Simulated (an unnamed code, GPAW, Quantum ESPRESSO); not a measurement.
# Bands by layer and vacuum level of bilayer T-MgBr2, part 6 of 7

Aim: the bands that angle-resolved photoemission would see on bilayer T-MgBr2, and the vacuum level.

unnamed code, Quantum ESPRESSO 7.5 and GPAW 26.7.0; DFT, PBEsol, plane-wave PAW, default files, scalar-relativistic (the session's first sound run).

So far. Step 4 (Bands by layer): The largest force component on a free atom is 0.046 eV/Å, a little over the usual target of 0.03 eV/Å.

## Step 9: GPAW, plane waves

This step: DFT, PBEsol, PAW datasets of GPAW, plane waves, scalar-relativistic (GPAW 26.7.0).

GPAW, with its own PAW datasets and plane waves, is a further check on the main run's cell.

File run.py:

```python
import json
import numpy as np
from ase import Atoms
from ase.parallel import paropen
from gpaw import GPAW, PW, FermiDirac, Mixer, MixerDif, setup_paths

setup_paths.insert(0, '.')
atoms = Atoms(['Br', 'Mg', 'Br', 'Br', 'Mg', 'Br'],
              cell=[[3.81, 0.0, 0.0], [-1.905, 3.299557, 0.0], [0.0, 0.0, 24.39]],
              scaled_positions=[[0.333333, 0.666667, 0.685047], [-0.0, -0.0, 0.623559], [0.666667, 0.333333, 0.56234], [0.333333, 0.666667, 0.43766], [0.0, 0.0, 0.376441], [0.666667, 0.333333, 0.314953]],
              pbc=(True, True, True))
params = dict(mode=PW(420),
              xc='PBEsol',
              kpts={'size': (12, 12, 1), 'gamma': True},
              occupations=FermiDirac(0.02),
              nbands=-10,
              maxiter=200,
              txt='gs.txt',
              mixer=Mixer(0.05, 8, 80))
atoms.calc = calc = GPAW(**params)
atoms.get_potential_energy()
ef = calc.get_fermi_level()
nk, ns = len(calc.get_ibz_k_points()), calc.get_number_of_spins()
out = dict(free=atoms.get_potential_energy(force_consistent=True), ef=ef, nel=calc.get_number_of_electrons(), cell=atoms.cell[:], frac=atoms.get_scaled_positions(wrap=False),
           eig=[[calc.get_eigenvalues(k, s) for k in range(nk)] for s in range(ns)], forces=atoms.get_forces(apply_constraint=False))
out['v'] = calc.get_electrostatic_potential().mean(axis=(0, 1))
out['site_potential'] = calc.get_atomic_electrostatic_potentials()
dos = calc.dos(shift_fermi_level=False)
e = ef + np.arange(-30, 12, 0.05)
out['e'], out['dos'] = e - ef, dos.raw_dos(e, width=0.12)
kpts = [[0.333333, 0.333333, 0.0], [0.316667, 0.316667, 0.0], [0.3, 0.3, 0.0], [0.283333, 0.283333, 0.0], ..., [0.35, 0.3, 0.0]]  # list cut here
bands = calc.fixed_density(kpts=kpts, symmetry='off', txt='bands.txt', convergence={'bands': -2})
out['band_e'] = [[bands.get_eigenvalues(k, s) for k in range(len(kpts))] for s in range(ns)]
bands.write('bands.gpw', mode='all')
with paropen('out.json', 'w') as f:
    json.dump(out, f, default=lambda a: a.tolist())
```

Started as:

```sh
$ gpaw-setup -f PBEsol Br > setup.log
$ gpaw-setup -f PBEsol Mg > setup.log
$ OMP_NUM_THREADS=1 mpirun -n 8 gpaw python run.py > run.log
```

Numbers of over 12 decimals in the logs are rounded to 6 here.

Log:

```text
__  _  _
 | _ |_)|_||  |
 |__||  | ||/\| - 26.7.0

units:  Angstrom and eV
cores:  8
OpenMP: True

Versions:

Paths:

Git-hashes:

OMP_NUM_THREADS: 1

Environment variables:
  GPAW_CPUPY:          False
  GPAW_DEBUG:          False
  GPAW_MPI_BACKEND:    cgpaw
  GPAW_MPI_OPTIONS:    None
  GPAW_NO_C_EXTENSION: False
  GPAW_NO_GPU_MPI:     False
  GPAW_TRACE:          False
  GPAW_USE_GPUS:       False

Input parameters:
  mode=PW(ecut=420.0),
  kpts=MonkhorstPack(size=(12, 12, 1), gamma=True),
  maxiter=200,
  mixer=Pulay(name='pulay', nmaxold=8, beta=0.05, weight=80, sigma=0.015, g_ss=None),
  nbands=-10,
  occupations=Occupations(name='fermi-dirac', width=0.02, fixmagmom=False),
  xc=XC(name='PBEsol')

Diagonalizing LCAO Hamiltonian
Converting LCAO to pw mode

         Br

       Mg
             Br

         Br

       Mg

             Br

Atoms  # Å, Bohr magnetons
|   | symbol |         x |        y |         z |    initial magnetic moments |
|---|--------|-----------|----------|-----------|-----------------------------|
| 0 |     Br | -0.000002 | 2.199706 | 16.708296 | ( 0.0000,  0.0000,  0.0000) |
| 1 |     Mg |  0.000000 | 0.000000 | 15.208604 | ( 0.0000,  0.0000,  0.0000) |
| 2 |     Br |  1.905002 | 1.099851 | 13.715473 | ( 0.0000,  0.0000,  0.0000) |
| 3 |     Br | -0.000002 | 2.199706 | 10.674527 | ( 0.0000,  0.0000,  0.0000) |
| 4 |     Mg |  0.000000 | 0.000000 |  9.181396 | ( 0.0000,  0.0000,  0.0000) |
| 5 |     Br |  1.905002 | 1.099851 |  7.681704 | ( 0.0000,  0.0000,  0.0000) |

Unit cell  # Å
| periodic |         x |        y |         z |   lengths |     angles |
|----------|-----------|----------|-----------|-----------|------------|
|      yes |  3.810000 | 0.000000 |  0.000000 |  3.810000 |  90.000000 |
|      yes | -1.905000 | 3.299557 |  0.000000 |  3.810000 |  90.000000 |
|      yes |  0.000000 | 0.000000 | 24.390000 | 24.390000 | 119.999998 |

Number of symmetries: 2
Symmetry operations  # r_c * U_cc + t_c -> r_c
|   | kind |            matrix            |
|---|------|------------------------------|
| 0 |  E   |  1, 0, 0,  0, 1, 0,  0, 0, 1 |
| 1 |  i   | -1, 0, 0,  0,-1, 0,  0, 0,-1 |

BZ-sampling:
  Number of BZ points: 144
  Number of IBZ points: 74

  Monkhorst-Pack size: [12, 12, 1]
  Monkhorst-Pack shift: [0.041667, 0.041667, 0.0]

K-points  # in reciprocal-cell coordinates
|     |                                coordinates |     weight |
|-----|--------------------------------------------|------------|
|   0 | ( -0.00000000,  -0.00000000,   0.00000000) | 0.00694444 |
|   1 | ( -0.00000000,   0.08333333,   0.00000000) | 0.01388889 |
|   2 | ( -0.00000000,   0.16666667,   0.00000000) | 0.01388889 |
|   3 | ( -0.00000000,   0.25000000,   0.00000000) | 0.01388889 |
|   4 | ( -0.00000000,   0.33333333,   0.00000000) | 0.01388889 |
|   5 | ( -0.00000000,   0.41666667,   0.00000000) | 0.01388889 |
|   6 | ( -0.00000000,   0.50000000,   0.00000000) | 0.00694444 |
|   7 | (  0.08333333,  -0.41666667,   0.00000000) | 0.01388889 |
|   8 | (  0.08333333,  -0.33333333,   0.00000000) | 0.01388889 |
|   9 | (  0.08333333,  -0.25000000,   0.00000000) | 0.01388889 |
| ... |                                            |            |
|  73 | (  0.50000000,   0.50000000,   0.00000000) | 0.00694444 |

Plane wave coefficients: 6041
Cutoff: 420.0 eV

Spin-components: 1 (collinear spins)
Bands:           34
Projectors:      30
Spin-degeneracy: 2
Datatype:        complex128

  Storage: CPU
  Wave functions: 240_449_088 bytes (30_056_136 per core)
  Projectors: 176_800_800 bytes (22_100_100 per core)

Parallelization:
  kpt:    8
  domain: 1
  band:   1

Density:
  Valence electrons: 48.0
  Components: 1
  Grid points: [ 20  20 120]
  Charge: 0.0  # |e|

Potential:
  Grid points: [ 20  20 120]

species:
  Br:
    name:    Bromine
    Z:       35.0
    valence: 7
    core:    28
    charge:  0.0  # [|e|]
    compensation charges:
      type: gauss
      rc: 0.35  # [Å]
      lmax: 2
    cutoffs:
      filter: 1.98  # [Å]
      core: 2.38  # [Å]
    projectors
    | kind |    occ | energy [eV] | rcut [Å] |
    |------|--------|-------------|----------|
    |   4s |  2.000 |     -20.120 |    1.111 |
    |   4p |  5.000 |      -7.856 |    1.111 |
    |    s |        |       7.091 |    1.111 |
    |    p |        |      19.355 |    1.111 |
    |    d |        |       0.000 |    1.111 |

    Using partial waves for Br as LCAO basis

  Mg:
    name:    Magnesium
    Z:       12.0
    valence: 10
    core:    2
    charge:  0.0  # [|e|]
    compensation charges:
      type: gauss
      rc: 0.33  # [Å]
      lmax: 2
    cutoffs:
      filter: 1.86  # [Å]
      core: 0.54  # [Å]
    projectors
    | kind |    occ | energy [eV] | rcut [Å] |
    |------|--------|-------------|----------|
    |   2s |  2.000 |     -79.588 |    1.090 |
    |   3s |  2.000 |      -4.679 |    1.090 |
    |   2p |  6.000 |     -46.550 |    1.085 |
    |   3p |  0.000 |      -1.306 |    1.085 |
    |    d |        |       0.000 |    1.037 |

    Using partial waves for Mg as LCAO basis

Reference energy: -294296.796918  # eV

eigensolver:
  PPCG
  Converge bands: occupied
  niter=2

density mixing:
  Pulay-Mixer
  Linear mixing parameters: 0.05
  Old densities: 8
  Fourier metric: weight=80, sigma=0.015

occupation numbers:
  Fermi-Dirac:
    width: 0.0200  # eV

poisson solver:
  ecut: 3360.0  # eV

xc functional:
  name: PBEsol with 2 nearest neighbor stencil

convergence criteria:
- Maximum [total energy] change in last 3 cyles: 0.0005 eV / valence electron
- Maximum integral of absolute [dens]ity change: 0.0001 electrons / valence electron
- Maximum integral of absolute [eigenst]ate change: 4e-08 eV^2 / valence electron
maximum number of iterations: 200

SCF iterations
|iter     |      energy | eigst |  dens |
|---------|-------------|-------|-------|
|iter:   1|  -20.189623 | -0.27 |       |
|iter:   2|  -20.152750 | -1.77 | -1.35 |
|iter:   3|  -19.917586 | -1.86 | -1.38 |
|iter:   4|  -19.915346 | -2.40 | -1.68 |
|iter:   5|  -19.917693c| -2.47 | -1.81 |
|iter:   6|  -19.915134c| -3.01 | -2.27 |
|iter:   7|  -19.912918c| -3.83 | -2.58 |
|iter:   8|  -19.912911c| -4.52 | -3.15 |
|iter:   9|  -19.912915c| -5.05 | -3.27 |
|iter:  10|  -19.912896c| -5.19 | -3.26 |
|iter:  11|  -19.912897c| -5.63 | -3.55 |
|iter:  12|  -19.912898c| -6.06 | -4.10c|
|iter:  13|  -19.912898c| -6.41 | -4.31c|
|iter:  14|  -19.912898c| -6.79 | -5.00c|
|iter:  15|  -19.912898c| -7.12 | -5.10c|
|iter:  16|  -19.912898c| -7.38 | -5.27c|
|iter:  17|  -19.912898c| -7.64c| -5.76c|

Converged in 17 steps
Energy contributions relative to reference atoms: (reference = -294296.796918)

Energy contributions:
  Kinetic:          27.124343
  Coulomb:         -24.630241
  Zero:             -0.235890
  External:          0.000000
  Xc:              -22.171109
  Entropy:          -0.000000
  Spinorbit:         0.000000
  ----------------------------
  Free energy:     -19.912898
  Extrapolated:    -19.912898

dipole moment: (-5.467848, -9.470591, -0.000074)  # |e|*Ang

Fermi level: -0.655
Eigenvalues  # (at kpt = [-0.000, -0.000, 0.000])
| band index |      eig [eV] | occ [0-2] |
|------------|---------------|-----------|
|          0 |       -76.899 |     2.000 |
|        ... |               |           |
|         16 |        -3.426 |     2.000 |
|         17 |        -3.348 |     2.000 |
|         18 |        -3.348 |     2.000 |
|         19 |        -3.095 |     2.000 |
|         20 |        -3.067 |     2.000 |
|         21 |        -3.067 |     2.000 |
|         22 |        -3.008 |     2.000 |
|         23 |        -3.008 |     2.000 |
|         24 |         1.648 |     0.000 |
|         25 |         2.278 |     0.000 |
|         26 |         2.959 |     0.000 |
|         27 |         2.962 |     0.000 |
|         28 |         4.043 |     0.000 |
|         29 |         4.259 |     0.000 |
|         30 |         5.037 |     0.000 |
|         31 |         5.838 |     0.000 |
|        ... |               |           |
|         33 |         5.979 |     0.000 |

Gap: 4.656 eV
Transition (v -> c):
  (s=0, k=0, n=23, [-0.00, -0.00, 0.00]) -> (s=0, k=0, n=24, [-0.00, -0.00, 0.00])
No difference between direct/indirect transitions

Forces  # eV/Ang
|        x |        y |        z |
|----------|----------|----------|
|  0.00001 | -0.00001 |  0.05164 |  # Br   0
|  0.00000 | -0.00000 |  0.04331 |  # Mg   1
| -0.00001 |  0.00001 |  0.02922 |  # Br   2
|  0.00001 | -0.00001 | -0.02922 |  # Br   3
| -0.00000 |  0.00000 | -0.04331 |  # Mg   4
| -0.00001 |  0.00001 | -0.05164 |  # Br   5

```

This step gave:

```
free energy                                                         : -19.91 eV
Fermi energy                                                        : -0.6546 eV
gap on the k-mesh                                                   : 4.656 eV
ionisation potential, upper face                                    : 7.341 eV
upper vacuum level less the lowest empty level (Kohn–Sham affinity) : 2.685 eV
ionisation potential, lower face                                    : 7.341 eV
```

A(k,E), total over k along the path and E. Zero: valence-band maximum.

Ten even steps from '0' (0.0 eV⁻¹) to '9' (9.3 eV⁻¹), each cell a mean:
```
001123455332222331011223333100
111122211210001233322222220011
111110122123232123321100012211
000000000211111210012322320000
000000000011111000000000000000
000000000000000000000000000000
000000000000000000000000000000
000000000000000000000000000000
000000000000000000000000000000
000000000000000000000000000000
000000000000000000000000000000
000000000000000000000000000000
000000011234543221000000000000
333333567899999865666555543333
333455434532223455444555443333
223332343100000132222222344322
443333320000000001211000001344
543333322111111122333322223345
122210000111111110012333333321
000000000000000000000000000000
000000000000000000000000000000
000000000000000000000000000000
```
Columns: k along the path (Å⁻¹) from 0 to 2.60; rows upwards: E (eV) from -5.35 to 7.56.

Peaks of A(k,E) at the labelled points: for each region the eleven nearest the zero at most, each over 6 % of that point's highest, and the highest may be left out; weight and spread sum the levels within three half widths or 0.3 eV, so near peaks share levels. Peaks of the spectral function, the first 40 of 90 rows:

```tsv
point	weight on	E (eV)	A (1/eV)	weight near the peak	rms spread of levels (eV)
K	total	-3.09	5.257	2	0.077
K	total	-2.95	5.589	2	0.077
K	total	-2.65	9.054	5	0.214
K	total	-2.37	8.919	4	0.14
K	total	-1.95	4.912	2	0.111
K	total	-1.73	4.752	2	0.111
K	total	-0.89	8.294	2	0
K	total	-0.49	8.291	2	0
K	total	6.15	4.025	1	0
K	total	6.69	4.104	1	0
K	top	-3.09	1.468	0.6	0.077
K	top	-2.95	1.766	0.6	0.077
K	top	-2.65	2.382	1.568	0.225
K	top	-2.37	3.16	1.234	0.138
K	top	-1.95	1.526	0.572	0.111
K	top	-1.73	1.275	0.572	0.111
K	top	-0.89	2.812	0.683	0
K	top	-0.49	2.388	0.572	0
K	top	6.15	1.414	0.351	0
K	top	6.69	1.584	0.387	0
K	middle	-3.09	2.321	0.799	0.076
K	middle	-2.95	2.057	0.799	0.076
K	middle	-2.65	4.291	1.864	0.193
K	middle	-2.37	2.6	1.533	0.134
K	middle	-1.95	1.861	0.856	0.111
K	middle	-1.73	2.203	0.856	0.111
K	middle	-0.89	2.67	0.633	0
K	middle	-0.49	3.514	0.856	0
K	middle	6.15	1.197	0.299	0
K	middle	6.69	0.935	0.225	0
Γ	total	-3.27	4.101	1	0
Γ	total	-2.75	4.116	1	0
Γ	total	-0.91	4.525	1	0
Γ	total	-0.37	14.08	5	0.122
Γ	total	-0.05	17.8	7	0.139
Γ	total	4.65	4.087	1	0
Γ	total	5.29	4.142	1	0
Γ	total	5.97	8.044	2	0.002
Γ	total	7.05	4.551	2	0.108
Γ	total	7.27	4.499	2	0.108
```

The planar mean, electrostatic potential oscillates, so the rows of the table below give means over windows of 1 Å about each position, cut where the curve ends. Its maxima inside the range that stand out by 2 % of the span (Å: eV): 8.5: -0.605, 9.9: -0.699, 12.2: 6.67, 14.5: -0.699, 15.9: -0.605. Its minima: 7.7: -10.2, 9.1: -4.06, 10.7: -10.3, 13.7: -10.3, 15.2: -4.06, 16.7: -10.2.

From the valence-band maximum. Table of planar mean, electrostatic potential by z; means over each step:

z (Å), planar mean, electrostatic potential (eV) and a bar from the least value:
```
        0        7.3 ##############################
        1        7.3 ##############################
        2        7.3 ##############################
        3        7.3 ##############################
        4        7.3 ##############################
        5        7.3 ##############################
        6        7.0 #############################
        7        1.1 ################
        8       -5.9 #
        9       -2.6 ########
       10       -3.0 #######
       11       -4.3 ####
       12        6.1 ###########################
       13        1.5 #################
       14       -6.2 
       15       -2.6 ########
       16       -2.8 ########
       17       -4.7 ###
       18        6.3 ############################
       19        7.3 ##############################
       20        7.3 ##############################
       21        7.3 ##############################
       22        7.3 ##############################
       23        7.3 ##############################
       24        7.3 ##############################
```

The DOS has structure finer than the step of the table below, so its rows give means over 0.5 eV, whole bins alone (the curve runs from -15.1 to 7.95 eV). Peaks (eV: height): -12.95: 17.8, -3.05: 7.41, -0.45: 16.4, 6.15: 5.32, 7.65: 7.98.

Table of DOS by E, zero at the valence-band maximum; means over each step:

```tsv
E (eV)	DOS (states/eV/cell)
-14.5	0
-14.0	0.190
-13.5	3.72
-13.0	11.9
-12.5	0.163
-12.0	0
-11.5	0
-11.0	0
-10.5	0
-10.0	0
-9.5	0
-9.0	0
-8.5	0
-8.0	0
-7.5	0
-7.0	0
-6.5	0
-6.0	0
-5.5	0
-5.0	0
-4.5	0
-4.0	0.00120
-3.5	2.22
-3.0	7.07
-2.5	4.58
-2.0	3.54
-1.5	6.53
-1.0	8.13
-0.5	12.5
0.0	3.40
0.5	0.00140
1.0	0
1.5	0
2.0	0
2.5	0
3.0	0
3.5	0
4.0	0
4.5	0.0250
5.0	0.188
5.5	1.72
6.0	3.89
6.5	4.03
7.0	3.88
7.5	5.88
```

Levels are drawn here with a half width of 0.08 eV, so heights of A(k,E) don't compare between steps with other widths.

[end of part 6 of 7]

[Logs are printed without paths, hosts, clocks, repeated set-up lines and the standing remarks that a program may print on its own settings, such as how far it seeks lower states.]

[Hosts, paths, dates, database ids (printed as entryN), source tags and the programs' standing remarks are cut or masked in the printed files.]

[Maps of the electrostatic potential energy from the unnamed code leave out the sawtooth potential of an applied field or a dipole correction, so their vacuum need not be flat; work functions include it.]
